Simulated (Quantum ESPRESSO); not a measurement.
## AlP: electronic free energy of the static lattice less the lowest against volume, fitted and tested on a withheld row

The database entry behind the starting cell differs from later determinations by our own check (0.1 to 0.3 % short, probably kX units), so it need not match the best structure at ambient conditions.

System: AlP, 1 Al and 1 P in the cell, space group F-43m. From the study “AlP (F-43m): a volume series of phonon spectra”.

Method: DFT PBE+D3(BJ), scalar-relativistic, plane waves, GBRV ultrasoft pseudopotentials (Quantum ESPRESSO 7.5). Settings shared by all rows: cutoff 40 Ry, 8×8×8 k-mesh, fixed occupations, SCF threshold 1.00e-12 Ry. The supercell is 9.6 Å across at its narrowest and was not tested against a larger one: only its own wavevectors are exact, and acoustic branches between them, with the entropy at low temperature, can be off.

Each row is one run; the cell is scaled evenly and the fractional positions agree within 0.0002.

Results; the value marked ? is withheld (times on 4 MPI ranks of Arm Neoverse V2, shared host):

```tsv
volume (Å³/atom)	electronic free energy of the static lattice less the lowest (meV/atom)	time
19.626	5.33	2.4 s
19.929	?	2.4 s
20.233	0.00	2.3 s
20.536	1.21	2.5 s
20.84	4.75	2.4 s
21.244	12.79	2.4 s
```

Q: Fit the rows given and predict the electronic free energy of the static lattice less the lowest at volume = 19.929 Å³/atom.

**Law.** Energy against volume follows the Birch–Murnaghan form, which is a polynomial in the Eulerian strain: second order (which fixes B′ at 4), a parabola in t = (V/20.536)^(−2/3) − 1. In symbols, E = c0 + c1 t + c2 t², with electronic free energy of the static lattice less the lowest in meV/atom.

**Fit.** Least squares on 5 rows gives c0 = 1.2065, c1 = -243.355 and c2 = 12313.4.

```tsv
volume (Å³/atom)	t	computed	fit	computed − fit
19.626	0.030677	5.33	5.329	0.001
20.233	0.0099589	0.00	0.004	-0.004
20.536	0	1.21	1.206	0.004
20.84	-0.0097487	4.75	4.749	0.001
21.244	-0.022343	12.79	12.791	-0.001
```

The slope vanishes at t = 0.009882, so the minimum lies at V = 20.536 × (1 + t)^(−3/2) = 20.24 Å³/atom. There B = V d²E/dV² = (4/9)(1 + t)² (d²E/dt²) / V = 88.4 GPa.

**Prediction.** At volume = 19.929 Å³/atom, t = 0.020204, so the law predicts 1.316 meV/atom. The computed value is 1.31 meV/atom, within one unit of its last digit of the prediction. The row lies between fitted rows, so this is an interpolation. The miss is of the size of the rounding of the printed values.

[Logs are printed without paths, hosts, clocks, repeated set-up lines and the standing remarks that a program may print on its own settings, such as how far it seeks lower states.]

[Hosts, paths, dates, database ids (printed as entryN), source tags and the programs' standing remarks are cut or masked in the printed files.]

[A step with changed settings may run another functional than the one named; its input shows which.]
